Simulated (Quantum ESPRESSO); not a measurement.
# Monolayer T-PtS2, strain +1 %: surface electronic structure, part 2 of 3

How far below the vacuum do the levels of monolayer T-PtS2, strain +1 % lie, and where along the normal do they sit? Spin–orbit coupling is left out of the bands unless a step names it.

Quantum ESPRESSO 7.5; DFT, PBEsol, plane waves, ultrasoft GBRV pseudopotentials, scalar-relativistic.

So far, gap on the k-mesh (eV): step 2 (relaxing the atoms) 2.00.

### Step 3. Self-consistent run

The self-consistent run comes first.

Input file scf.in:

```
&control
  calculation = 'scf'
  prefix = 'pes'
  outdir = './tmp'
  pseudo_dir = './pp'
  tprnfor = .true.
/
&system
  ibrav = 0
  nat = 3
  ntyp = 2
  ecutwfc = 40.0
  ecutrho = 200.0
  occupations = 'smearing'
  nbnd = 22
  smearing = 'fd'
  degauss = 0.00147
/
&electrons
  conv_thr = 1.8e-08
  mixing_beta = 0.3
  electron_maxstep = 120
  mixing_mode = 'local-TF'
/
ATOMIC_SPECIES
S 32.0600 s_pbesol_v1.4.uspp.F.UPF
Pt 195.0840 pt_pbesol_v1.4.uspp.F.UPF
CELL_PARAMETERS angstrom
 3.578631780 0.000000000 0.000000000
 -1.789315890 3.099184590 0.000000000
 0.000000000 0.000000000 17.287615040
ATOMIC_POSITIONS crystal
S 0.333333330 0.666666670 0.568669230
Pt 0.000000000 0.000000000 0.500000000
S 0.666666670 0.333333330 0.431330770
K_POINTS automatic
12 12 1 0 0 0
```

Started as:

```console
$ OMP_NUM_THREADS=1 mpirun -n 4 pw.x -nk 4 -in scf.in > scf.out
```

What it wrote:

```text
[banner, memory and clock lines left out]
Program PWSCF v.7.5 starts

          URL

     Message from routine setup:
     using ibrav=0 with symmetry is DISCOURAGED, use correct ibrav instead

     G-vector sticks info

     bravais-lattice index     =            0
     lattice parameter (alat)  =       6.7626  a.u.
     unit-cell volume          =    1293.8864 (a.u.)^3
     number of atoms/cell      =            3
     number of atomic types    =            2
     number of electrons       =        28.00
     number of Kohn-Sham states=           22
     kinetic-energy cutoff     =      40.0000  Ry
     charge density cutoff     =     200.0000  Ry
     scf convergence threshold =      1.8E-08
     mixing beta               =       0.3000
     number of iterations used =            8  local-TF  mixing
     Exchange-correlation= SLA  PW   PSX  PSC
                           (   1   4  10   8   0   0   0)

     celldm(1)=   6.762634  celldm(2)=   0.000000  celldm(3)=   0.000000
     celldm(4)=   0.000000  celldm(5)=   0.000000  celldm(6)=   0.000000

     crystal axes: (cart. coord. in units of alat)
               a(1) = (   1.000000   0.000000   0.000000 )
               a(2) = (  -0.500000   0.866025   0.000000 )
               a(3) = (   0.000000   0.000000   4.830789 )

     reciprocal axes: (cart. coord. in units 2 pi/alat)
               b(1) = (  1.000000  0.577351 -0.000000 )
               b(2) = (  0.000000  1.154701  0.000000 )
               b(3) = (  0.000000 -0.000000  0.207006 )

     PseudoPot. # 1 for S  read from file:
     ./pp/s_pbesol_v1.4.uspp.F.UPF
     Pseudo is Ultrasoft + core correction, Zval =  6.0
     Generated by new atomic code, or converted to UPF format
     Using radial grid of  907 points,  6 beta functions with:
                l(1) =   0
                l(2) =   0
                l(3) =   1
                l(4) =   1
                l(5) =   2
                l(6) =   2
     Q(r) pseudized with  8 coefficients,  rinner =    1.300   1.300   1.300
                                                       1.300   1.300

     PseudoPot. # 2 for Pt read from file:
     ./pp/pt_pbesol_v1.4.uspp.F.UPF
     Pseudo is Ultrasoft + core correction, Zval = 16.0
     Generated by new atomic code, or converted to UPF format
     Using radial grid of  985 points,  6 beta functions with:
                l(1) =   0
                l(2) =   0
                l(3) =   1
                l(4) =   1
                l(5) =   2
                l(6) =   2
     Q(r) pseudized with  8 coefficients,  rinner =    1.300   1.300   1.300
                                                       1.300   1.300

     atomic species   valence    mass     pseudopotential
     S                 6.00    32.06000     S ( 1.00)
     Pt               16.00   195.08400     Pt( 1.00)

     12 Sym. Ops., with inversion, found

   Cartesian axes

     site n.     atom                  positions (alat units)
         1        S      tau(   1) = (  -0.0000000   0.5773500   2.7471211  )
         2        Pt     tau(   2) = (   0.0000000   0.0000000   2.4153945  )
         3        S      tau(   3) = (   0.5000000   0.2886750   2.0836679  )

     number of k points=    19  Fermi-Dirac smearing, width (Ry)=  0.0015
                       cart. coord. in units 2pi/alat
        k(    1) = (   0.0000000   0.0000000   0.0000000), wk =   0.0138889
        k(    2) = (   0.0000000   0.0962251   0.0000000), wk =   0.0833333
        k(    3) = (   0.0000000   0.1924502   0.0000000), wk =   0.0833333
        k(    4) = (   0.0000000   0.2886753   0.0000000), wk =   0.0833333
        k(    5) = (   0.0000000   0.3849004   0.0000000), wk =   0.0833333
        k(    6) = (   0.0000000   0.4811254   0.0000000), wk =   0.0833333
        k(    7) = (   0.0000000  -0.5773505   0.0000000), wk =   0.0416667
        k(    8) = (   0.0833333   0.1443376   0.0000000), wk =   0.0833333
        k(    9) = (   0.0833333   0.2405627   0.0000000), wk =   0.1666667
        k(   10) = (   0.0833333   0.3367878   0.0000000), wk =   0.1666667
        k(   11) = (   0.0833333   0.4330129   0.0000000), wk =   0.1666667
        k(   12) = (   0.0833333   0.5292380   0.0000000), wk =   0.1666667
        k(   13) = (   0.1666667   0.2886753   0.0000000), wk =   0.0833333
        k(   14) = (   0.1666667   0.3849004   0.0000000), wk =   0.1666667
        k(   15) = (   0.1666667   0.4811254   0.0000000), wk =   0.1666667
        k(   16) = (   0.1666667   0.5773505   0.0000000), wk =   0.0833333
        k(   17) = (   0.2500000   0.4330129   0.0000000), wk =   0.0833333
        k(   18) = (   0.2500000   0.5292380   0.0000000), wk =   0.1666667
        k(   19) = (   0.3333333   0.5773505   0.0000000), wk =   0.0277778

     Dense  grid:    61815 G-vectors     FFT dimensions: (  32,  32, 150)

     Smooth grid:    44237 G-vectors     FFT dimensions: (  27,  27, 135)

     Initial potential from superposition of free atoms

     starting charge      27.4999, renormalised to      28.0000

     negative rho (up, down):  1.791E-01 0.000E+00
     Starting wfcs are   20 randomized atomic wfcs +    2 random wfcs

     per-process dynamical memory:    52.1 Mb

     Self-consistent Calculation

     iteration #  1     ecut=    40.00 Ry     beta= 0.30
     Davidson diagonalization with overlap
     ethr =  1.00E-02,  avg # of iterations =  8.9

     negative rho (up, down):  1.696E-01 0.000E+00

     total energy              =    -258.78630395 Ry
     estimated scf accuracy    <       2.34847855 Ry

     iteration #  2     ecut=    40.00 Ry     beta= 0.30
     Davidson diagonalization with overlap
     ethr =  8.39E-03,  avg # of iterations =  1.0

     negative rho (up, down):  1.649E-01 0.000E+00

     total energy              =    -258.47261752 Ry
     estimated scf accuracy    <       0.95112095 Ry

     iteration #  3     ecut=    40.00 Ry     beta= 0.30
     Davidson diagonalization with overlap
     ethr =  3.40E-03,  avg # of iterations =  2.0

     negative rho (up, down):  1.756E-01 0.000E+00

     total energy              =    -258.65541315 Ry
     estimated scf accuracy    <       0.02440425 Ry

     iteration #  4     ecut=    40.00 Ry     beta= 0.30
     Davidson diagonalization with overlap
     ethr =  8.72E-05,  avg # of iterations =  6.8

     negative rho (up, down):  1.871E-01 0.000E+00

     total energy              =    -258.66134374 Ry
     estimated scf accuracy    <       0.01237369 Ry

     iteration #  5     ecut=    40.00 Ry     beta= 0.30
     Davidson diagonalization with overlap
     ethr =  4.42E-05,  avg # of iterations =  1.6

[...]
ethr =  4.58E-06,  avg # of iterations =  7.2

     negative rho (up, down):  1.787E-01 0.000E+00

     total energy              =    -258.66135820 Ry
     estimated scf accuracy    <       0.00031816 Ry

     iteration #  8     ecut=    40.00 Ry     beta= 0.30
     Davidson diagonalization with overlap
     ethr =  1.14E-06,  avg # of iterations =  5.2

     negative rho (up, down):  1.736E-01 0.000E+00

     total energy              =    -258.66104301 Ry
     estimated scf accuracy    <       0.00058567 Ry

     iteration #  9     ecut=    40.00 Ry     beta= 0.30
     Davidson diagonalization with overlap
     ethr =  1.14E-06,  avg # of iterations =  9.3

     negative rho (up, down):  1.713E-01 0.000E+00

     total energy              =    -258.66109744 Ry
     estimated scf accuracy    <       0.00002908 Ry

     iteration # 10     ecut=    40.00 Ry     beta= 0.30
     Davidson diagonalization with overlap
     ethr =  1.04E-07,  avg # of iterations =  6.5

     negative rho (up, down):  1.695E-01 0.000E+00

     total energy              =    -258.66103295 Ry
     estimated scf accuracy    <       0.00017831 Ry

     iteration # 11     ecut=    40.00 Ry     beta= 0.30
     Davidson diagonalization with overlap
     ethr =  1.04E-07,  avg # of iterations =  6.9

     negative rho (up, down):  1.694E-01 0.000E+00

     total energy              =    -258.66105589 Ry
     estimated scf accuracy    <       0.00000293 Ry

     iteration # 12     ecut=    40.00 Ry     beta= 0.30
     Davidson diagonalization with overlap
     ethr =  1.04E-08,  avg # of iterations =  1.7

     negative rho (up, down):  1.695E-01 0.000E+00

     total energy              =    -258.66105556 Ry
     estimated scf accuracy    <       0.00000216 Ry

     iteration # 13     ecut=    40.00 Ry     beta= 0.30
     Davidson diagonalization with overlap
     ethr =  7.70E-09,  avg # of iterations =  2.0

     negative rho (up, down):  1.695E-01 0.000E+00

     total energy              =    -258.66105589 Ry
     estimated scf accuracy    <       0.00000005 Ry

     iteration # 14     ecut=    40.00 Ry     beta= 0.30
     Davidson diagonalization with overlap
     ethr =  1.85E-10,  avg # of iterations =  4.0

     negative rho (up, down):  1.695E-01 0.000E+00

     total energy              =    -258.66105594 Ry
     estimated scf accuracy    <       0.00000005 Ry

     iteration # 15     ecut=    40.00 Ry     beta= 0.30
     Davidson diagonalization with overlap
     ethr =  1.80E-10,  avg # of iterations =  1.3

     negative rho (up, down):  1.695E-01 0.000E+00

     End of self-consistent calculation

          k = 0.0000 0.0000 0.0000 (  5525 PWs)   bands (ev):

   -54.6466 -54.6466 -54.5001 -15.9354 -13.4585  -7.5552  -7.5552  -6.9611
    -4.7175  -4.7175  -2.4408  -2.3799  -2.0841  -2.0841   1.5590   1.5590
     3.6516   3.9297   4.4707   4.4914   5.9471   6.3486

          k = 0.0000 0.0962 0.0000 (  5521 PWs)   bands (ev):

   -54.6479 -54.6469 -54.4999 -15.8467 -13.4881  -7.5314  -7.4975  -6.8856
    -4.8523  -4.7911  -2.9147  -2.2350  -2.0447  -1.8348   1.1052   1.4308
     3.8376   4.1840   4.6627   4.7418   5.9581   6.4112

          k = 0.0000 0.1925 0.0000 (  5506 PWs)   bands (ev):

   -54.6515 -54.6478 -54.4994 -15.5910 -13.5685  -7.4516  -7.3403  -6.6763
    -5.2835  -4.9433  -3.4830  -2.0355  -1.9280  -1.7664   0.3170   1.1960
     4.2716   4.5898   4.9682   5.1399   5.9774   6.6081

          k = 0.0000 0.2887 0.0000 (  5536 PWs)   bands (ev):

   -54.6565 -54.6491 -54.4988 -15.2035 -13.6772  -7.3398  -7.1360  -6.4683
    -5.8238  -5.0329  -3.7999  -2.2506  -2.1409  -1.8228   0.0126   1.0944
     4.3402   4.8936   5.1549   5.7626   6.4907   6.8918

          k = 0.0000 0.3849 0.0000 (  5544 PWs)   bands (ev):

   -54.6614 -54.6503 -54.4981 -14.7560 -13.7827  -7.5146  -6.9680  -6.5084
    -5.7151  -4.9252  -3.9038  -2.8999  -2.7304  -2.1276   0.3933   1.1671
     3.9060   5.5549   5.7474   6.0164   6.6863   7.4530

          k = 0.0000 0.4811 0.0000 (  5546 PWs)   bands (ev):

   -54.6650 -54.6513 -54.4977 -14.3761 -13.8522  -8.0222  -6.8868  -6.1761
    -5.4869  -4.5646  -3.8904  -3.5118  -3.3573  -2.6525   0.8746   1.2861
     3.7820   5.2137   6.4599   6.5974   7.4495   7.8442

          k = 0.0000-0.5774 0.0000 (  5534 PWs)   bands (ev):

   -54.6663 -54.6516 -54.4975 -14.2269 -13.8696  -8.2547  -6.8679  -5.8015
    -5.5999  -4.0596  -3.9810  -3.9528  -3.4459  -3.0710   1.0792   1.3384
     3.8134   4.9427   6.7476   7.3231   7.8170   7.8624

          k = 0.0833 0.1443 0.0000 (  5507 PWs)   bands (ev):

   -54.6503 -54.6476 -54.4995 -15.6743 -13.5430  -7.4761  -7.3925  -6.7434
    -5.0412  -5.0037  -3.3573  -2.0252  -1.9943  -1.7549   0.5970   1.1377
     4.1463   4.4753   4.9879   5.2316   5.7660   6.5289

          k = 0.0833 0.2406 0.0000 (  5517 PWs)   bands (ev):

[...]
4.6293   4.8560   5.1238   5.5605   6.1638   6.7496

          k = 0.0833 0.3368 0.0000 (  5535 PWs)   bands (ev):

[...]
4.4061   5.3180   5.5036   6.1762   6.5910   7.2317

          k = 0.0833 0.4330 0.0000 (  5531 PWs)   bands (ev):

[...]
4.0760   5.7133   6.1319   6.3629   7.0990   7.7154

          k = 0.0833 0.5292 0.0000 (  5544 PWs)   bands (ev):

[...]
4.0081   5.3694   6.7710   7.1045   7.7388   7.7797

          k = 0.1667 0.2887 0.0000 (  5531 PWs)   bands (ev):

[...]
5.0705   5.2495   5.2951   6.1570   6.4533   7.1693

          k = 0.1667 0.3849 0.0000 (  5508 PWs)   bands (ev):

[...]
4.8037   5.7056   5.9499   6.8084   6.9900   7.4451

          k = 0.1667 0.4811 0.0000 (  5523 PWs)   bands (ev):

[...]
4.5750   6.0695   6.6407   7.0093   7.5461   8.0387

          k = 0.1667 0.5774 0.0000 (  5522 PWs)   bands (ev):

   -54.6647 -54.6546 -54.4974 -14.0974 -13.8962  -7.9591  -6.9760  -6.0188
    -5.4194  -5.1462  -4.1205  -4.0141  -2.8512  -2.5424   0.6230   0.8803
     4.5261   6.0665   7.1628   7.3476   7.4724   8.1807

          k = 0.2500 0.4330 0.0000 (  5529 PWs)   bands (ev):

   -54.6627 -54.6552 -54.4975 -14.2316 -13.8865  -7.4772  -7.0082  -6.4961
    -5.5027  -5.4263  -4.0059  -3.5880  -3.0047  -1.9791   0.2193   0.8190
     5.0760   5.9174   6.7291   7.5041   7.5579   7.7866

          k = 0.2500 0.5292 0.0000 (  5525 PWs)   bands (ev):

   -54.6629 -54.6573 -54.4973 -14.0142 -13.9180  -7.5996  -7.0224  -6.5848
    -5.3216  -5.2972  -4.2164  -3.9195  -2.7915  -2.2880   0.3275   0.7054
     5.0754   6.5635   7.1661   7.4936   7.9365   8.1368

          k = 0.3333 0.5774 0.0000 (  5547 PWs)   bands (ev):

   -54.6605 -54.6605 -54.4972 -13.9311 -13.9311  -7.3050  -7.0400  -7.0400
    -5.2360  -5.2360  -4.3356  -3.9777  -2.5054  -2.5054   0.4404   0.4404
     5.2571   7.3178   7.3178   7.5130   7.5685   8.3196

     the Fermi energy is    -0.8893 ev

!    total energy              =    -258.66105595 Ry
     estimated scf accuracy    <          4.1E-09 Ry
     smearing contrib. (-TS)   =       0.00000000 Ry
     internal energy E=F+TS    =    -258.66105595 Ry

     The total energy is F=E-TS. E is the sum of the following terms:
     one-electron contribution =    -952.79899528 Ry
     hartree contribution      =     479.46998242 Ry
     xc contribution           =     -73.30376522 Ry
     ewald contribution        =     287.97172212 Ry

     convergence has been achieved in  15 iterations

     negative rho (up, down):  1.695E-01 0.000E+00

     Forces acting on atoms (cartesian axes, Ry/au):

     atom    1 type  1   force =     0.00000000   -0.00000000    0.00198525
     atom    2 type  2   force =    -0.00000000    0.00000000    0.00000000
     atom    3 type  1   force =     0.00000000   -0.00000000   -0.00198525

     Total force =     0.002808     Total SCF correction =     0.000076

     XML data file, charge density, pseudopotentials, collected wavefunctions

                                        0.00s GPU  (     374 calls)
```

Wall time 28 s (4 MPI ranks of Arm Neoverse V1, shared host); 1.9 min of CPU time.

Numbers from this step:

- free energy: -3519.2630 eV
- Fermi energy: -0.8893 eV
- gap on the k-mesh: 1.700 eV

### Step 4. Planar potential and vacuum level

pp.x writes the bare plus Hartree potential and average.x takes its planar mean, whose flat part in the vacuum is the vacuum level.

Input file pp.in:

```
&inputpp
  prefix = 'pes'
  outdir = './tmp'
  filplot = 'v.dat'
  plot_num = 11
/
```

Input file average.in:

```
1
v.dat
1.0
400
3
3.779
```

Started as:

```console
$ OMP_NUM_THREADS=1 pp.x -in pp.in > pp.out
$ OMP_NUM_THREADS=1 average.x < average.in > average.out
```

What it wrote:

```text
[banner, memory and clock lines left out]
Program POST-PROC v.7.5 starts

          URL

     ./tmp/pes.save/

     IMPORTANT: XC functional enforced from input :
     Exchange-correlation= PBESOL
                           (   1   4  10   8   0   0   0)
     Any further DFT definition will be discarded
     Please, verify this is what you really want

     G-vector sticks info

     negative rho (up, down):  1.695E-01 0.000E+00

     Calling punch_plot, plot_num =  11
     Writing data to file  v.dat
     Message from routine chdens:
     namelist plot not found or invalid, exiting
```

Wall time 2 s (1 MPI rank).

Numbers from this step:

* ionisation potential, upper face: 6.323 eV
* upper vacuum level less the lowest empty level (Kohn–Sham affinity): 4.623 eV
* ionisation potential, lower face: 6.323 eV

From the valence-band maximum. The planar mean, electrostatic potential by z:

| z (Å) | planar mean, electrostatic potential (eV) |
| --- | --- |
| 0 | 6.32 |
| 1 | 6.32 |
| 2 | 6.32 |
| 3 | 6.32 |
| 4 | 6.32 |
| 5 | 6.30 |
| 6 | 5.87 |
| 7 | -2.99 |
| 8 | -9.23 |
| 9 | -12.3 |
| 10 | -8.59 |
| 11 | 5.22 |
| 12 | 6.27 |
| 13 | 6.32 |
| 14 | 6.32 |
| 15 | 6.32 |
| 16 | 6.32 |
| 17 | 6.32 |

[end of part 2 of 3]

[Logs are printed without paths, hosts, clocks, repeated set-up lines and the standing remarks that a program may print on its own settings, such as how far it seeks lower states.]

[Hosts, paths, dates, database ids (printed as entryN), source tags and the programs' standing remarks are cut or masked in the printed files.]

[Maps of the electrostatic potential energy from the unnamed code leave out the sawtooth potential of an applied field or a dipole correction, so their vacuum need not be flat; work functions include it.]
